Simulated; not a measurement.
# GaCuSe2 (I-42d): the dielectric response by several routes, part 2 of 2

Aim: the electronic dielectric constant of GaCuSe2 (I-42d) by perturbation theory, a sum over states and the RPA step of G0W0.

Linear response on PBE, plane waves, PAW. Known limits of the many-body steps: not at the basis limit; mesh may overstate the screening; d shell near the gap, gap tends to lie low; no spin-orbit coupling; coarse k mesh.

So far. Step 2 (Response to a homogeneous field): One over ε∞ averages 0.09, well under the quarter of exact exchange in PBE0, which by this rule of thumb may open the gap too far. Step 3 (Independent-particle spectrum): The sum gives ε∞ = 12.05 and 12.67 without local fields.

In doubt: one-shot GW on d or f shells is unsure (step 4), so the values of those runs are not to be relied on.

## (3) Independent-particle spectrum (continued)

Level of this step: independent-particle optics on PBE, plane waves, PAW; PAW set soft_1.

Independent particles, no local fields, Gaussian width 0.2 eV. Table of loss function by photon energy; read off at these points:

| photon energy (eV) | xx=yy | zz |
| --- | --- | --- |
| 0.00 | 0 | 0 |
| 0.50 | 0.00839 | 0.0135 |
| 1.00 | 0.0149 | 0.0161 |
| 1.50 | 0.0183 | 0.0184 |
| 2.00 | 0.0446 | 0.0486 |
| 2.50 | 0.0679 | 0.0626 |
| 3.00 | 0.0700 | 0.0578 |
| 3.50 | 0.0502 | 0.0702 |
| 4.00 | 0.0757 | 0.0853 |
| 4.50 | 0.0718 | 0.0754 |
| 5.00 | 0.0944 | 0.0911 |
| 5.50 | 0.0948 | 0.0781 |
| 6.00 | 0.108 | 0.0965 |
| 6.50 | 0.103 | 0.110 |
| 7.00 | 0.118 | 0.136 |
| 7.50 | 0.141 | 0.164 |
| 8.00 | 0.159 | 0.178 |
| 8.50 | 0.176 | 0.169 |
| 9.00 | 0.201 | 0.197 |
| 9.50 | 0.205 | 0.227 |
| 10.00 | 0.220 | 0.224 |
| 10.50 | 0.261 | 0.267 |
| 11.00 | 0.317 | 0.311 |
| 11.50 | 0.43 | 0.379 |
| 12.00 | 0.476 | 0.458 |
| 12.50 | 0.551 | 0.567 |
| 13.00 | 0.693 | 0.736 |
| 13.50 | 0.849 | 0.733 |
| 14.00 | 1.06 | 0.988 |
| 14.50 | 1.37 | 1.36 |
| 15.00 | 1.46 | 1.48 |
| 15.50 | 1.44 | 1.43 |
| 16.00 | 1.67 | 1.65 |
| 16.50 | 1.98 | 1.97 |
| 17.00 | 2.03 | 2.03 |
| 17.50 | 2.14 | 2.16 |
| 17.90 | 2.23 | 2.33 |
| 18.00 | 2.25 | 2.32 |
| 18.50 | 1.99 | 1.96 |
| 19.00 | 2.15 | 2.07 |
| 19.50 | 1.96 | 1.85 |
| 20.00 | 1.77 | 1.82 |
| 20.50 | 1.74 | 1.79 |
| 21.00 | 1.66 | 1.71 |
| 21.50 | 1.52 | 1.55 |
| 22.00 | 1.34 | 1.35 |
| 22.50 | 1.16 | 1.15 |
| 23.00 | 1.03 | 1.06 |
| 23.50 | 0.908 | 0.891 |
| 24.00 | 0.749 | 0.756 |
| 24.50 | 0.673 | 0.695 |
| 25.00 | 0.611 | 0.618 |

## (4) RPA screening from the G0W0 run

Now the one-shot GW correction: screening in the RPA, then the self-energy of the levels asked for. This step takes PAW set soft_1 files.

This step: G0W0 on PBE, plane waves, PAW; PAW set soft_1.

File input.yaml:

```yaml
crystal:
  lattice:
    - [-2.80955, 2.80955, 5.513]
    - [2.80955, -2.80955, 5.513]
    - [2.80955, 2.80955, -5.513]
  atoms:
    - { symbol: Ga, position: [0.5, 0.5, 0.0] }
    - { symbol: Ga, position: [0.25, 0.75, 0.5] }
    - { symbol: Cu, position: [0.0, 0.0, 0.0] }
    - { symbol: Cu, position: [0.75, 0.25, 0.5] }
    - { symbol: Se, position: [0.375, 0.37562, 0.50062] }
    - { symbol: Se, position: [0.62438, 0.125, 0.99938] }
    - { symbol: Se, position: [0.875, 0.87438, 0.49938] }
    - { symbol: Se, position: [0.12562, 0.625, 0.00062] }
kpoints:
  mp_grid: { grid: [4, 4, 4] }
hamiltonian:
  xc: pbe
  pseudopotentials: { kind: paw, paw: { folder: soft_1 } }
scf:
  occupations: { method: fixed }
gw:
  n_empty_bands: 954
  ecut_chi: 180.0
  qp_bands: [v2, c2]
  qp_kpoints: band_edges
  screening: { model: contour_deformation }
```

Command:

```console
> dft run input.yaml --threads 24 --pin off --max-ram 110592MiB --backend cuda --events-out ev --progress --plain --runs-dir out --devices 1 --max-vram 157GiB
```

Numbers of over 12 decimals in the logs are rounded to 6 here.

What it wrote:

```text
GPUs: using 1 of 1 available (devices: 1).
[...]
Crystal: 8 atoms, lattice volume = 174.069 Å³
Basis set: ecut = 420 eV, 3451 PW (Γ)
Bands: 77, of which v1, the nominal top of the filled ones, is band 64 counted from 1 (63 counted from 0)
Symmetry: 8 space group operations
[...]
k-points: 13 of 64 (time reversal used)
[...]
1    65     10.2364   -12.5252    -3.6290   -16.2324  0.7111    10.3152    10.3146  root
     1    66     10.7663   -11.7510    -3.6164   -15.4295  0.7125    10.8288    10.8284  root
[...]
12    63      7.6311   -35.1890     6.2231   -28.6278  0.6329     7.2724     7.2930  root
    12    64      7.6311   -35.1890     6.2231   -28.6278  0.6329     7.2724     7.2930  root
    12    65     10.4165   -13.6609    -3.2065   -16.9469  0.7091    10.4966    10.4960  root
    12    66     10.4165   -13.6609    -3.2065   -16.9469  0.7091    10.4966    10.4960  root
[key lines of the parts left out:]
SCF converged after 11 iterations
```

The job ended after 59 s (1 × NVIDIA GB200 with 24 threads of Arm Neoverse V2, shared host; peak memory 4.7 GiB; 2.3 min of CPU time).

This step gave:

* bands summed: 1018
* RPA ε∞ on this mesh (eigenvalues): 45.69, 45.69, 136.1
* plane waves in the screening matrix: 977
* G0W0 gap on the mesh: 0.6625 eV
* k of the valence top: 0, 0, 0
* k of the conduction bottom: 0, 0, 0
* starting gap on the mesh: 0.2316 eV
* least direct G0W0 gap on the computed points: 0.6625 eV

The gap on the mesh goes from 0.23 eV to 0.66 eV, a correction of +0.43 eV. Between the two edge states, bare exchange in place of the xc potential would open the gap by 8.64 eV, and correlation takes back 8.21 eV.

Mean over the mesh in bins of 0.25 1/Å. The static inverse dielectric function, diagonal by length of q+G:

length of q+G (Å⁻¹), static inverse dielectric function, diagonal and a bar from the least value:
```
     0.31      0.138 
     0.50      0.187 ##
     0.74      0.256 ####
     1.25      0.410 ##########
     1.49      0.481 ############
     1.75      0.554 ###############
     2.01      0.621 #################
     2.51      0.728 #####################
     2.76      0.768 ######################
     3.00      0.801 #######################
     3.25      0.832 #########################
     3.75      0.882 ##########################
     4.00      0.903 ###########################
     4.25      0.919 ############################
     4.50      0.933 ############################
     5.00      0.954 #############################
     5.25      0.961 #############################
     5.50      0.967 #############################
     5.75      0.973 #############################
     6.25      0.981 ##############################
     6.50      0.984 ##############################
     6.75      0.987 ##############################
```

## (5) The values together

Times are wall times on 1 × NVIDIA GB200 with 24 threads of Arm Neoverse V2, shared host, good to a factor of about two.

| method | mesh | ε∞, low | middle | high | mean | time |
| --- | --- | --- | --- | --- | --- | --- |
| perturbation theory (local fields and xc kernel) | 6×6×6 (response on 1200 points) | 11.03 | 11.25 | 11.25 | 11.17 | 27 s |
| sum over states (no local fields) | 6×6×6 | 12.05 | 12.05 | 12.67 | 12.25 | 17 s |
| RPA with local fields, on the GW mesh | 4×4×4 | 45.69 | 45.69 | 136.08 | 75.82 | 59 s |

## (6) Results

* perturbation theory (local fields and xc kernel): 11.03, 11.25, 11.25
* sum over states (no local fields): 12.05, 12.05, 12.67
* RPA with local fields, on the GW mesh: 45.69, 45.69, 136.08

**Reading.** Mean Born effective charge: Ga1 2.65, Cu3 0.96, Se5 -1.80 e. The most distinct maxima of the ε₂ (xx=yy) lie at 2.0, 3.9, 4.7 and 5.8 eV, the highest at 4.7 eV. The loss function (xx=yy) has its highest peak at 18 eV. The sum without local fields gives 12.25 in the mean against 11.17 by perturbation theory; local fields lower ε∞ and the xc kernel gives part of it back, though the sum also carries the error of its own mesh. The RPA values on the 4×4×4 mesh average 6.79 times those of perturbation theory (means 75.82 and 11.17, which can hide unlike anisotropies). Without the xc kernel RPA should lie a little lower; it lies higher here. Perturbation theory sums its response on a denser mesh of its own, so the coarser sum of the GW run is the likely cause. PBE usually puts the gap too low, which tends to raise ε∞. Ions are clamped, so the lattice part of the static constant is not in these numbers.

[Paths, hosts, dates, memory and timing lines, banners, echoed tables and standing remarks are left out of the program output.]

[Logs are printed without paths, hosts, clocks, repeated set-up lines and the standing remarks that a program may print on its own settings, such as how far it seeks lower states.]

[Runs of the session that timed out or met a known fault of the program may be left out.]

[Cells called generated may have been cut or substituted from an entry of the Crystallography Open Database or the Materials Project.]

[Hosts, paths, dates, database ids (printed as entryN), source tags and the programs' standing remarks are cut or masked in the printed files.]
